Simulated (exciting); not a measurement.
Consider BaF2 (Frankdicksonite), space group Fm-3m.

```xyz
3
Lattice="0.0000 3.1000 3.1000 3.1000 0.0000 3.1000 3.1000 3.1000 0.0000" Properties=species:S:1:pos:R:3 pbc="T T T"
Ba    0.0000    0.0000    0.0000
F     4.6501    4.6501    4.6501
F     1.5500    1.5500    1.5500
```

Absorber: atom 2, with 4 Ba at 2.68 Å (tetrahedral, site symmetry -43m). Method: exciting, all-electron LAPW+lo, LDA, exchange and screened direct term (singlet BSE), 4×4×4 shifted k points, 34 conduction bands, |G+q| up to 3 bohr⁻¹, full RPA screening with nempty = 58, Lorentzian half width 0.45 eV.

Question: Predict the F K near-edge structure at this level.

Bound core exciton? Yes on this mesh: the first bright state (over 5 % of the brightest) lies at -1.32 eV from the Kohn–Sham onset and at -1.60 eV from the lowest bare transition of its own mesh. Maxima (height): -1.3 eV (1.00), 1.4 eV (0.82), 6.4 eV (0.19), 12.8 eV (0.19), 14.3 eV (0.18), 20.1 eV (0.25) and 23.4 eV (0.20); 1 lower ones aren't listed.

Energy from the Kohn–Sham onset, core level to the lowest empty state found on the meshes used; Im ε in relative units:

```csv
E (eV),Im ε
-5.0,0.02
-4.5,0.03
-4.0,0.04
-3.5,0.05
-3.0,0.08
-2.5,0.14
-2.0,0.31
-1.5,0.84
-1.0,0.72
-0.5,0.34
0.0,0.31
0.5,0.40
1.0,0.65
1.5,0.81
2.0,0.62
2.5,0.49
3.0,0.40
3.5,0.33
4.0,0.23
4.5,0.19
5.0,0.18
5.5,0.17
6.0,0.18
6.5,0.19
7.0,0.17
7.5,0.16
8.0,0.15
8.5,0.16
9.0,0.16
9.5,0.14
10.0,0.14
10.5,0.16
11.0,0.17
11.5,0.19
12.0,0.18
12.5,0.19
13.0,0.19
13.5,0.17
14.0,0.18
14.5,0.18
15.0,0.15
15.5,0.13
16.0,0.10
16.5,0.09
17.0,0.09
17.5,0.10
18.0,0.11
18.5,0.13
19.0,0.18
19.5,0.22
20.0,0.25
20.5,0.24
21.0,0.25
21.5,0.23
22.0,0.19
22.5,0.18
23.0,0.18
23.5,0.19
```

A mesh of 64 points doesn't converge binding energies, and fine structure above the first lines is partly noise of the mesh. The kernel cutoff is low for a compact core orbital, so the effect of exchange is a lower bound. The zero comes from the unshifted 4×4×4 ground-state mesh; it is exact only where the band minimum lies on that mesh. The structure is a published determination, not relaxed.

Measured cost of this study's runs, whether or not they are used above (exciting, LDA, LAPW, BaF2, 3 atoms, k-mesh 4×4×4), all on 2 MPI ranks of Arm Neoverse N1, shared host:

| run | empty bands | runs | wall time |
| --- | --- | --- | --- |
| SCF | – | 2 | 30 s to 1.9 min each |
| core-level BSE | 34 | 1 | 35 min |

Each time is that of one step. Some steps read the files of earlier runs, which need not all be listed here.

[Banner, clock and machine lines of the logs are left out without a mark of their own.]

[Logs are printed without paths, hosts, clocks, repeated set-up lines and the standing remarks that a program may print on its own settings, such as how far it seeks lower states.]

[Hosts, paths, dates, database ids (printed as entryN), source tags and the programs' standing remarks are cut or masked in the printed files.]
